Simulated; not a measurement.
## AlN (P6_3mc): Al_N, q = +1

Wanted: the geometry of Al_N at charge +1 in AlN (P6_3mc), and the states that it brings. We take a cell of 72 host atoms with 1 N taken out and 1 Al put in.

Program: an electronic-structure code. Level of theory: plane-wave PAW DFT, r2SCAN; relaxation and single points of a defect supercell at fixed charge in a uniform background. Results are calculated unless marked as measured.

## (1) Starting point

The cell holds 72 atoms: 37 Al and 35 N. Its edges and angles: a = 9.320 Å, b = 9.320 Å, c = 9.956 Å, α = 90.0°, β = 90.0°, γ = 120.0°. It derives from AlN (space group P6_3mc). Nearest the centre at fractional (0.556, 0.444, 0.440): Al35 at 0.00 Å, Al26 at 1.89 Å, Al58 at 1.89 Å, Al34 at 1.89 Å, Al33 at 1.90 Å, N28 at 3.07 Å, N32 at 3.07 Å, N60 at 3.07 Å. The cell carries charge +1.

Coordinates:

```xyz
72
Lattice="9.3196 0.0000 0.0000 -4.6598 8.0710 0.0000 0.0000 0.0000 9.9565" Properties=species:S:1:pos:R:3 pbc="T T T"
Al    1.5533    0.8968    2.4852
Al    0.0000    1.7936    4.9743
N     1.5533    0.8968    4.3848
N     0.0000    1.7936    1.8957
Al    1.5533    0.8968    7.4634
Al    0.0000    1.7936    9.9525
N     1.5533    0.8968    9.3631
N     0.0000    1.7936    6.8739
Al    0.0000    3.5871    2.4852
Al   -1.5533    4.4839    4.9743
N     0.0000    3.5871    4.3848
N    -1.5533    4.4839    1.8957
Al    0.0000    3.5871    7.4634
Al   -1.5533    4.4839    9.9525
N     0.0000    3.5871    9.3631
N    -1.5533    4.4839    6.8739
Al   -1.5533    6.2774    2.4852
Al   -3.1065    7.1742    4.9743
N    -1.5533    6.2774    4.3848
N    -3.1065    7.1742    1.8957
Al   -1.5533    6.2774    7.4634
Al   -3.1065    7.1742    9.9525
N    -1.5533    6.2774    9.3631
N    -3.1065    7.1742    6.8739
Al    4.6598    0.8968    2.4852
Al    3.1065    1.7936    4.9743
N     4.6598    0.8968    4.3848
N     3.1065    1.7936    1.8957
Al    4.6598    0.8968    7.4634
Al    3.1065    1.7936    9.9525
N     4.6598    0.8968    9.3631
N     3.1065    1.7936    6.8739
Al    3.1065    3.5871    2.4852
Al    1.5533    4.4839    4.9743
Al    3.1065    3.5871    4.3848
N     1.5533    4.4839    1.8957
Al    3.1065    3.5871    7.4634
Al    1.5533    4.4839    9.9525
N     3.1065    3.5871    9.3631
N     1.5533    4.4839    6.8739
Al    1.5533    6.2774    2.4852
Al    0.0000    7.1742    4.9743
N     1.5533    6.2774    4.3848
N     0.0000    7.1742    1.8957
Al    1.5533    6.2774    7.4634
Al    0.0000    7.1742    9.9525
N     1.5533    6.2774    9.3631
N     0.0000    7.1742    6.8739
Al    7.7663    0.8968    2.4852
Al    6.2130    1.7936    4.9743
N     7.7663    0.8968    4.3848
N     6.2130    1.7936    1.8957
Al    7.7663    0.8968    7.4634
Al    6.2130    1.7936    9.9525
N     7.7663    0.8968    9.3631
N     6.2130    1.7936    6.8739
Al    6.2130    3.5871    2.4852
Al    4.6598    4.4839    4.9743
N     6.2130    3.5871    4.3848
N     4.6598    4.4839    1.8957
Al    6.2130    3.5871    7.4634
Al    4.6598    4.4839    9.9525
N     6.2130    3.5871    9.3631
N     4.6598    4.4839    6.8739
Al    4.6598    6.2774    2.4852
Al    3.1065    7.1742    4.9743
N     4.6598    6.2774    4.3848
N     3.1065    7.1742    1.8957
Al    4.6598    6.2774    7.4634
Al    3.1065    7.1742    9.9525
N     4.6598    6.2774    9.3631
N     3.1065    7.1742    6.8739
```

Known beforehand: the electronic dielectric constant, (4.49, 4.49, 4.72), and the static one, (8.15, 8.15, 9.65), computed on the host (DFPT, PBEsol, on the r2SCAN cell), and a cell off the functional's own equilibrium shifts the ionic part.

The cell's shortest repeat is 9.3 Å.

Spin is on, and the cell's moment is fixed at 1 μB.

## (2) Relaxation, r2SCAN

Random displacements of about 0.05 Å break the site symmetry at the start, so that the relaxation can reach a distorted minimum if there is one. Forces are taken at one point at (¼, ¼, ¼). The cell holds 1 electron fewer than the neutral one, with a uniform background that keeps it neutral on the whole. The electron count is odd, so at least one spin is unpaired; this run locks the moment at 1 μB.

File qp1_M1.relax/input.yaml:

```yaml
crystal:
  lattice:
    - [3.10652185, 3.0e-08, 0.0]
    - [-1.55326095, 2.69032682, 0.0]
    - [0.0, 0.0, 4.97823886]
  atoms:
    - { symbol: Al, position: [0.66666667, 0.33333333, 0.49920333] }
    - { symbol: Al, position: [0.33333333, 0.66666667, 0.99920333] }
    - { symbol: "N", position: [0.66666667, 0.33333333, 0.88079667] }
    - { symbol: "N", position: [0.33333333, 0.66666667, 0.38079667] }
  supercell: [3, 3, 2]
  defects: [{ substitution: { at: 34, symbol: Al } }]
total_charge: 1
basis:
  ecutwfc: 500
  xc_grid: 2
hamiltonian:
  xc: r2scan
  pseudopotentials: { kind: paw, paw: { folder: soft_1 } }
kpoints:
  mp_grid: { grid: [1, 1, 1], shift: [0.25, 0.25, 0.25] }
magnetization:
  spin_polarized: true
  initial_magnetization: 1
  spin_locking: { lock_magnetization: hard }
scf:
  occupations: { method: fixed }
  max_iter: 80
output:
  forces: true
  charged_corrections: { epsilon: [4.49, 4.49, 4.72], static_epsilon: [8.15, 8.15, 9.65] }
relax:
  f_tol: 0.02
  max_steps: 80
  random_displacement: { amplitude: 0.05, seed: 271 }
checkpoint:
  write: "../qp1_M1.relax.run"
  compress: false
  write_wavefunctions: true
  write_every: 100000
```

Started as:

```console
$ dft run input.yaml --threads 4 --pin off --max-ram 7536MiB --backend cpu --events-out ev --progress --plain --runs-dir out
```

Numbers of over 12 decimals in the logs are rounded to 6 here.

The log of the run:

```text
[... repeated set-up lines and file paths are left out, and long positions are rounded to six places ...]
Warning: This run holds its total moment fixed (magnetization.spin_locking.lock_magnetization: hard) and mixes its density by anderson or broyden (scf.mixing.algorithm, typed or taken by auto). [...]
Engine: dft, aarch64-unknown-linux-gnu
Pseudopotentials: kind: paw
Pseudopotential: Al, paw, valence charge 3, recommended cutoff 500 eV (meta_gga), soft_1/Al.paw
Pseudopotential: N, paw, valence charge 5, recommended cutoff 500 eV (meta_gga), soft_1/N.paw
Functional definition: r2SCAN
  parameter k0 = 0.174
  parameter k1 = 0.065
  parameter a1 = 4.9479
  exchange = r2scan_x(k0 = k0, k1 = k1, a1 = a1)
  correlation = r2scan_c
Crystal: 72 atoms, lattice volume = 748.907 Å³
Basis set: ecut = 500 eV, 18913 PW (Γ), exchange–correlation on 144×144×150 points (8 copies of the dense FFT grid, shifted against one another)
Bands: 215, of which v1, the nominal top of the filled ones, is band 143 counted from 1 (142 counted from 0)
Symmetry: 1 space group operations
k-points: 1
Non-local potential: Al, projectors of the file, l = 0: 2, l = 1: 2, l = 2: 1
Non-local potential: N, projectors of the file, l = 0: 2, l = 1: 2, l = 2: 1
PAW form: soft (Blöchl's): semilocal exchange-correlation on the pseudo side does not see the compensation charge
PAW frozen core: Al, regenerated for the run's functional (the file was generated under x = pbe(κ = 0.804, μ = 0.219515), c = pbe(β = 0.066725))
PAW frozen core: N, regenerated for the run's functional (the file was generated under x = pbe(κ = 0.804, μ = 0.219515), c = pbe(β = 0.066725))
PAW one-centre angular grid: Al, 302 points (default); XC on 160 Gauss nodes
PAW one-centre angular grid: N, 302 points (default); XC on 160 Gauss nodes
Initial density: superposition of atomic densities (chi_scale 0.1, normalization cell, long waves kept (reshape's long-wave potential 0.36 eV rms))
Starting moments: Σ|m| = 1 μB on 72 of 72 sites
Initial wavefunctions: pseudopotential atomic-orbital guess
Functional: x = r2scan, c = r2scan; τ floored in thin density (d = 2e-4 eV/Å³)
SCF iter   1: F=—  HF=-33605.829259 eV  |F-HF|=—  |Δ(HF+E_count)|=         —  Δρ=6.70e-2 (↑6.70e-2 ↓6.69e-2)  dr2=1.65e2  dr2_τ=4.69e0  dr2_m=8.99e-2  M=1.000 μB ∫|m|=1.009 μB  β_m=1.20  ethr=3.10e-3  ⟨swp⟩=5.0  Hψ=1418  notcnv=0  defer=138
preconditioner: auto → Resta (q_TF=auto, 2.323 Å⁻¹)  ε∞=3.3  [insulator: Δε(μ)=0.196 eV  Ē_g=14.994 eV  n_scr=144 (ndim 8)  ℏωp=22.9 eV  f_vac=0.000  ε∞_Penn≈3.3]
spin=Collinear: Resta preconditioning applied to the charge; magnetization (m = ρ↑ − ρ↓) channel mixes plain (no charge-response kernel on spin).
SCF iter   2: F=—  HF=-33573.134757 eV  |F-HF|=—  |Δ(HF+E_count)|=    3.27e1  Δρ=3.46e-2 (↑3.46e-2 ↓3.46e-2)  dr2=4.55e1  dr2_τ=3.77e-1  dr2_m=3.57e-3  M=1.000 μB ∫|m|=1.182 μB  β_m=1.20  ethr=3.10e-3  ⟨swp⟩=3.0  Hψ=743  notcnv=0  defer=140  κ⁻¹=1.0e0(r=1)
SCF iter   3: F=—  HF=-33568.377328 eV  |F-HF|=—  |Δ(HF+E_count)|=    4.76e0  Δρ=1.74e-2 (↑1.74e-2 ↓1.74e-2)  dr2=6.40e0  dr2_τ=5.79e-2  dr2_m=9.90e-4  M=1.000 μB ∫|m|=1.292 μB  β_m=1.20  ethr=3.10e-3  ⟨swp⟩=2.5  Hψ=658  notcnv=0  defer=140  κ⁻¹=6.4e-2(r=2)
SCF iter   4: F=—  HF=-33568.900035 eV  |F-HF|=—  |Δ(HF+E_count)|=   5.23e-1  Δρ=1.13e-2 (↑1.13e-2 ↓1.13e-2)  dr2=2.01e0  dr2_τ=2.77e-2  dr2_m=1.40e-3  M=1.000 μB ∫|m|=1.306 μB  β_m=1.20  ethr=2.25e-3  ⟨swp⟩=2.0  Hψ=377  notcnv=0  defer=140  κ⁻¹=8.3e-3(r=3)
SCF iter   5: F=—  HF=-33569.151932 eV  |F-HF|=—  |Δ(HF+E_count)|=   2.52e-1  Δρ=3.78e-3 (↑3.59e-3 ↓3.78e-3)  dr2=2.83e-1  dr2_τ=2.66e-3  dr2_m=4.07e-2  M=1.000 μB ∫|m|=1.930 μB  β_m=1.20  ethr=7.05e-4  ⟨swp⟩=3.0  Hψ=594  notcnv=0  defer=141  κ⁻¹=8.7e-4(r=4)
SCF iter   6: F=—  HF=-33569.289966 eV  |F-HF|=—  |Δ(HF+E_count)|=   1.38e-1  Δρ=3.34e-3 (↑3.27e-3 ↓3.34e-3)  dr2=3.40e-1  dr2_τ=1.57e-3  dr2_m=1.99e-2  M=1.000 μB ∫|m|=2.144 μB  β_m=1.20  ethr=9.91e-5  ⟨swp⟩=3.0  Hψ=594  notcnv=0  defer=141  κ⁻¹=1.3e-4(r=5)
SCF iter   7: F=—  HF=-33569.290122 eV  |F-HF|=—  |Δ(HF+E_count)|=   1.55e-4  Δρ=3.09e-3 (↑3.02e-3 ↓3.09e-3)  dr2=2.73e-1  dr2_τ=1.44e-3  dr2_m=1.70e-2  M=1.000 μB ∫|m|=2.148 μB  β_m=1.20  ethr=9.91e-5  ⟨swp⟩=2.0  Hψ=371  notcnv=0  defer=141  κ⁻¹=3.3e-5(r=6)
SCF iter   8: F=—  HF=-33569.330477 eV  |F-HF|=—  |Δ(HF+E_count)|=   4.04e-2  Δρ=8.05e-4 (↑8.05e-4 ↓7.75e-4)  dr2=1.09e-2  dr2_τ=1.36e-4  dr2_m=1.84e-3  M=1.000 μB ∫|m|=2.381 μB  β_m=1.20  ethr=9.59e-5  ⟨swp⟩=4.0  Hψ=804  notcnv=0  defer=141  κ⁻¹=2.1e-6(r=7)
SCF iter   9: F=—  HF=-33569.338650 eV  |F-HF|=—  |Δ(HF+E_count)|=   8.17e-3  Δρ=3.16e-4 (↑3.16e-4 ↓3.15e-4)  dr2=2.19e-3  dr2_τ=2.84e-5  dr2_m=1.04e-4  M=1.000 μB ∫|m|=2.341 μB  β_m=1.20  ethr=3.84e-6  ⟨swp⟩=3.0  Hψ=811  notcnv=0  defer=141  κ⁻¹=1.4e-6(r=8)
SCF iter  10: F=—  HF=-33569.339207 eV  |F-HF|=—  |Δ(HF+E_count)|=   5.57e-4  Δρ=1.84e-4 (↑1.81e-4 ↓1.84e-4)  dr2=6.86e-4  dr2_τ=7.86e-6  dr2_m=1.43e-5  M=1.000 μB ∫|m|=2.322 μB  β_m=1.20  ethr=7.69e-7  ⟨swp⟩=3.0  Hψ=762  notcnv=0  defer=141  κ⁻¹=4.4e-6(r=8)
SCF iter  11: F=—  HF=-33569.339422 eV  |F-HF|=—  |Δ(HF+E_count)|=   2.15e-4  Δρ=1.01e-4 (↑1.01e-4 ↓9.73e-5)  dr2=1.64e-4  dr2_τ=2.04e-6  dr2_m=1.48e-5  M=1.000 μB ∫|m|=2.322 μB  β_m=1.20  ethr=2.41e-7  ⟨swp⟩=2.5  Hψ=513  notcnv=0  defer=141  κ⁻¹=2.9e-5(r=8)
SCF iter  12: F=—  HF=-33569.339614 eV  |F-HF|=—  |Δ(HF+E_count)|=   1.91e-4  Δρ=3.92e-5 (↑3.92e-5 ↓3.66e-5)  dr2=2.63e-5  dr2_τ=2.14e-7  dr2_m=4.16e-6  M=1.000 μB ∫|m|=2.328 μB  β_m=1.20  ethr=5.75e-8  ⟨swp⟩=3.0  Hψ=797  notcnv=0  defer=141  κ⁻¹=5.5e-6(r=8)
SCF iter  13: F=—  HF=-33569.339671 eV  |F-HF|=—  |Δ(HF+E_count)|=   5.74e-5  Δρ=3.09e-5 (↑3.09e-5 ↓2.84e-5)  dr2=1.13e-5  dr2_τ=1.35e-7  dr2_m=3.46e-6  M=1.000 μB ∫|m|=2.331 μB  β_m=1.20  ethr=3.51e-9  ⟨swp⟩=4.5  Hψ=1227  notcnv=0  κ⁻¹=8.5e-6(r=8)
SCF iter  14: F=—  HF=-33569.339723 eV  |F-HF|=—  |Δ(HF+E_count)|=   5.23e-5  Δρ=2.57e-5 (↑2.57e-5 ↓2.28e-5)  dr2=7.03e-6  dr2_τ=8.12e-8  dr2_m=2.60e-6  M=1.000 μB ∫|m|=2.331 μB  β_m=1.20  ethr=3.51e-9  ⟨swp⟩=4.5  Hψ=1228  notcnv=0  κ⁻¹=1.4e-6(r=8)
SCF iter  15: F=—  HF=-33569.339770 eV  |F-HF|=—  |Δ(HF+E_count)|=   4.66e-5  Δρ=2.23e-5 (↑2.23e-5 ↓1.94e-5)  dr2=5.51e-6  dr2_τ=5.22e-8  dr2_m=2.00e-6  M=1.000 μB ∫|m|=2.331 μB  β_m=1.20  ethr=2.47e-9  ⟨swp⟩=4.5  Hψ=1227  notcnv=0  κ⁻¹=6.2e-7(r=8)
SCF iter  16: F=—  HF=-33569.339838 eV  |F-HF|=—  |Δ(HF+E_count)|=   6.79e-5  Δρ=1.74e-5 (↑1.74e-5 ↓1.52e-5)  dr2=3.60e-6  dr2_τ=3.11e-8  dr2_m=1.16e-6  M=1.000 μB ∫|m|=2.333 μB  β_m=1.20  ethr=1.93e-9  ⟨swp⟩=5.0  Hψ=1442  notcnv=0  κ⁻¹=1.3e-5(r=8)
[...]
SCF iter   1: F=—  HF=-33579.703167 eV  |F-HF|=—  |Δ(HF+E_count)|=         —  Δρ=1.26e-4 (↑1.26e-4 ↓1.25e-4)  dr2=5.95e-4  dr2_τ=5.47e-4  dr2_m=2.43e-6  M=1.000 μB ∫|m|=2.583 μB  β_m=1.20  ethr=2.35e-6  ⟨swp⟩=4.0  Hψ=835  notcnv=0  defer=141
SCF iter   2: F=—  HF=-33579.703054 eV  |F-HF|=—  |Δ(HF+E_count)|=   1.13e-4  Δρ=9.56e-5 (↑9.56e-5 ↓9.52e-5)  dr2=3.33e-4  dr2_τ=6.78e-7  dr2_m=8.00e-8  M=1.000 μB ∫|m|=2.583 μB  β_m=1.20  ethr=2.09e-7  ⟨swp⟩=1.5  Hψ=447  notcnv=0  defer=133  κ⁻¹=1.0e0(r=1)
SCF iter   3: F=—  HF=-33579.702967 eV  |F-HF|=—  |Δ(HF+E_count)|=   8.72e-5  Δρ=3.95e-5 (↑3.92e-5 ↓3.95e-5)  dr2=4.61e-5  dr2_τ=2.98e-7  dr2_m=7.35e-8  M=1.000 μB ∫|m|=2.583 μB  β_m=1.20  ethr=1.17e-7  ⟨swp⟩=2.5  Hψ=581  notcnv=0  defer=132  κ⁻¹=2.1e-1(r=2)
SCF iter   4: F=—  HF=-33579.702461 eV  |F-HF|=—  |Δ(HF+E_count)|=   5.05e-4  Δρ=1.79e-5 (↑1.78e-5 ↓1.79e-5)  dr2=5.43e-6  dr2_τ=4.82e-8  dr2_m=1.21e-8  M=1.000 μB ∫|m|=2.583 μB  β_m=1.20  ethr=1.62e-8  ⟨swp⟩=2.0  Hψ=557  notcnv=0  defer=132  κ⁻¹=2.0e-3(r=3)
SCF iter   5: F=—  HF=-33579.702462 eV  |F-HF|=—  |Δ(HF+E_count)|=   1.00e-6  Δρ=7.00e-6 (↑7.00e-6 ↓6.91e-6)  dr2=7.55e-7  dr2_τ=9.46e-9  dr2_m=1.47e-8  M=1.000 μB ∫|m|=2.583 μB  β_m=1.20  ethr=1.91e-9  ⟨swp⟩=2.0  Hψ=512  notcnv=0  defer=132  κ⁻¹=5.2e-4(r=4)
SCF iter   6: F=—  HF=-33579.702463 eV  |F-HF|=—  |Δ(HF+E_count)|=   2.46e-7  Δρ=2.49e-6 (↑2.40e-6 ↓2.49e-6)  dr2=9.84e-8  dr2_τ=1.41e-9  dr2_m=3.45e-9  M=1.000 μB ∫|m|=2.583 μB  β_m=1.20  ethr=3.51e-11  ⟨swp⟩=2.0  Hψ=1235  notcnv=0  κ⁻¹=2.3e-4(r=5)
SCF iter   7: F=-33579.702463 eV  HF=-33579.702463 eV  |F-HF|=1.82e-8  |Δ(HF+E_count)|=   6.41e-8  Δρ=1.05e-6 (↑1.03e-6 ↓1.05e-6)  dr2=1.93e-8  dr2_τ=2.63e-10  dr2_m=2.20e-10  M=1.000 μB ∫|m|=2.583 μB  ethr=3.45e-11  ⟨swp⟩=3.0  Hψ=938  notcnv=0
SCF 9 converged in 7 iterations: F = -33579.702463 eV  dr2 = 1.93e-8
relax step   9: F+E_penalty+E_count = -33579.70246261 eV  Δ(F+E_penalty+E_count) = -5.821e-4 eV  max|allowed force component| = 6.298e-3 eV/Å  Δτ_max = 0.0036 Å  (7 SCF iters, accepted)
NSCF: frozen V_eff on 1 k-points
the band table was solved once a step of the walk had ended and its energy, with any forces and stress, was formed, with the checks that follow a solve (2372 applications of the Hamiltonian). They found nothing against the state; [...]
iter 1 solved again at ethr=6.79e-12 eV; its pass at ethr=3.10e-3 eV (dr2=1.94e-8 eV) is discarded
SCF iter   1: F=—  HF=-33579.702463 eV  |F-HF|=—  |Δ(HF+E_count)|=         —  Δρ=1.06e-6 (↑1.03e-6 ↓1.06e-6)  dr2=1.93e-8  dr2_τ=2.63e-10  dr2_m=2.19e-10  M=1.000 μB ∫|m|=2.583 μB  β_m=1.20  ethr=6.79e-12  ⟨swp⟩=1.0  Hψ=1200  notcnv=0
SCF iter   2: F=-33579.702463 eV  HF=-33579.702463 eV  |F-HF|=1.14e-8  |Δ(HF+E_count)|=   1.17e-8  Δρ=7.91e-7 (↑7.76e-7 ↓7.91e-7)  dr2=1.02e-8  dr2_τ=1.39e-10  dr2_m=7.75e-11  M=1.000 μB ∫|m|=2.583 μB  ethr=6.78e-12  ⟨swp⟩=3.0  Hψ=727  notcnv=0
SCF 10 converged in 2 iterations: F = -33579.702463 eV  dr2 = 1.02e-8
NSCF: frozen V_eff on 1 k-points
the band table was solved once a step of the walk had ended and its energy, with any forces and stress, was formed, with the checks that follow a solve (1528 applications of the Hamiltonian). They found nothing against the state; [...]
SCF converged after 2 iterations
Stability not checked: this state was not tested for a lower state beside it, because the mixer in use, unlike msr1, does not test its closes by its own steps (another_mixer; see scf.mixing.algorithm and scf.lower_state_search)
Magnetization: 1.0000 μB (143.0000 up, 142.0000 down)
Absolute magnetization: 2.6044 μB (∫|ρ↑−ρ↓|, with the PAW one-centre terms)
Spin contamination: 1.0384 ħ² per cell (⟨S²⟩ above its minimum at these occupations)
Per-site moments (μB) at R_I (Å): [(-9.887262104626458e-5, 0.777226), (-0.000346436, 0.778188), (0.034010, 0.765129), [... 69 left out ...]
Free energy (F): -33579.702463 eV
Harris-Foulkes:  -33579.702463 eV  (|F-HF|=1.14e-8)
Internal energy: -33579.702463 eV  (E = F + TS)
E sigma→0 (E₀):  -33579.702463 eV
Fermi energy:    9.466005 (↑ 9.295716, ↓ 9.466005) eV
--- Per-component energies (eV) ---
  E_band       = 439.515341
  E_kinetic    = 5579.355273
  E_local      = -7586.437603  (includes V_loc(G=0)·N_el)
  E_nonlocal   = 1551.943269
  E_hartree    = 2864.882132
  E_xc         = -3439.599350
  E_vxc        = -4186.898966  (∫ρ·V_xc dr)
  E_paw        = -22126.900657  (= ΣΔE_a)
  E_vpaw       = -870.535642  (= ΣTr[D̂ρ^β])
  E_aug_tail   = 0.000307  (compensation charges beyond the density's cutoff)
  E_vtau       = 222.324191  (kinetic-family band-sum trace: ∫τ·v_τ [+ j·A + Jᵃ·Aᵃ] dr)
  E_ewald      = -10419.687066
  E_core_change = -3.258768  (= ΣΔE_core)
  E_smearing   = -0.000000  (= −TS)
  E_closure    = 0.000000  (closes the sum)
  E_deformation_potential = 17.427719  (in the stress; not in F)
  Σ components = -33579.702463   (vs F -33579.702463, Δ=0.00e0)
--- Forces (eV/Å), atoms counted from 1 ---
  atom   1  Al     0.00012768     0.00270058     0.00115754
  atom   2  Al    -0.00110617     0.00014942     0.00146568
  [... 23 atoms left out ...]
  atom  26  Al     0.00299339    -0.00233359     0.00277434
  [... 1 atom left out ...]
  atom  28  N     -0.00011466    -0.00210926    -0.00314616
  [... 3 atoms left out ...]
  atom  32  N     -0.00106017     0.00138629    -0.00269174
  atom  33  Al    -0.00377446    -0.00627958     0.00363029
  atom  34  Al     0.00229013     0.00334164     0.00285302
  atom  35  Al     0.00319065     0.00389114     0.00130041
  [... 4 atoms left out ...]
  atom  40  N     -0.00088093    -0.00111184    -0.00247636
  [... 17 atoms left out ...]
  atom  58  Al    -0.00310658    -0.00074980     0.00226191
  [... 1 atom left out ...]
  atom  60  N     -0.00359968    -0.00071219     0.00175132
  [... 3 atoms left out ...]
  atom  64  N      0.00152409     0.00037968    -0.00189036
  [... 8 atoms left out ...]
  max |Σ_I F_I| component: 2.84e-2 eV/Å
--- Charged-cell corrections in eV (Makov–Payne, q = +1.000 e, ε = [8.150, 8.150, 9.650]) ---
  F (periodic)     = -33579.702463  (uncorrected; the corrections below are reported, never added to it)
  E_corr1          = +0.262777  (monopole, q²α_M/2ε̄L, of the cell on which ε is isotropic)
  F Makov-Payne    = -33579.439685  (F + E_corr1; no measured alignment; for a localised charge, not one spread in a band: unchecked)
  no potential alignment in this run, which stands beside a crystal: run the host's input off dft write-host-input, and read the two finished runs by dft place-levels (neither reads a slab, a wire or a sheet, whose cell leaves a vacuum)
--- Band table (eV) ---
  k-point 0 ↑: bands = ["-8.7664", "-8.4989", "-8.3944", "-8.2411", [... 207 left out ...] "17.9017", "17.9897", "18.0252", "18.1414"]
  k-point 0 ↓: bands = ["-8.7704", "-8.4990", "-8.3833", "-8.2322", [... 207 left out ...] "17.9303", "18.0144", "18.0873", "18.2155"]
--- Relaxed structure (9 steps of the walk, 9 accepted, 0 SCFs on fresh bases) ---
  F+E_penalty+E_count = -33579.70246261 eV   max|allowed force component| = 6.298e-3 eV/Å
  atoms:
    - { symbol: Al, position: [0.223089, 0.111478, 0.250767] }
    - { symbol: Al, position: [0.110666, 0.221918, 0.500609] }
    [... 23 atoms left out ...]
    - { symbol: Al, position: [0.428498, 0.191338, 0.517628] }
    [... 1 atom left out ...]
    - { symbol: N, position: [0.439509, 0.212763, 0.178316] }
    [... 3 atoms left out ...]
    - { symbol: N, position: [0.441642, 0.217161, 0.703937] }
    - { symbol: Al, position: [0.555393, 0.444591, 0.163402] }
    - { symbol: Al, position: [0.428786, 0.570593, 0.517529] }
    - { symbol: Al, position: [0.554778, 0.444064, 0.400726] }
    [... 4 atoms left out ...]
    - { symbol: N, position: [0.441723, 0.557711, 0.703900] }
    [... 17 atoms left out ...]
    - { symbol: Al, position: [0.807886, 0.570826, 0.517428] }
    [... 1 atom left out ...]
    - { symbol: N, position: [0.787107, 0.560181, 0.178104] }
    [... 3 atoms left out ...]
    - { symbol: N, position: [0.782247, 0.557807, 0.703814] }
    [... 8 atoms left out ...]
```

The job ended after 4.8 min (4 threads of Arm Neoverse V1, shared host; peak memory 2.6 GiB).

(Continued in part 2 of 2.)

[Logs are printed without paths, hosts, clocks, repeated set-up lines and the standing remarks that a program may print on its own settings, such as how far it seeks lower states.]

[Hosts, paths, dates, database ids (printed as entryN), source tags and the programs' standing remarks are cut or masked in the printed files.]

[A defect's name tells the site on which it was built; relaxed atoms can leave that site.]

[For some hosts the program warned that the k-mesh of the response run may be too coarse for force constants and the static dielectric constant; such warnings are not shown here.]
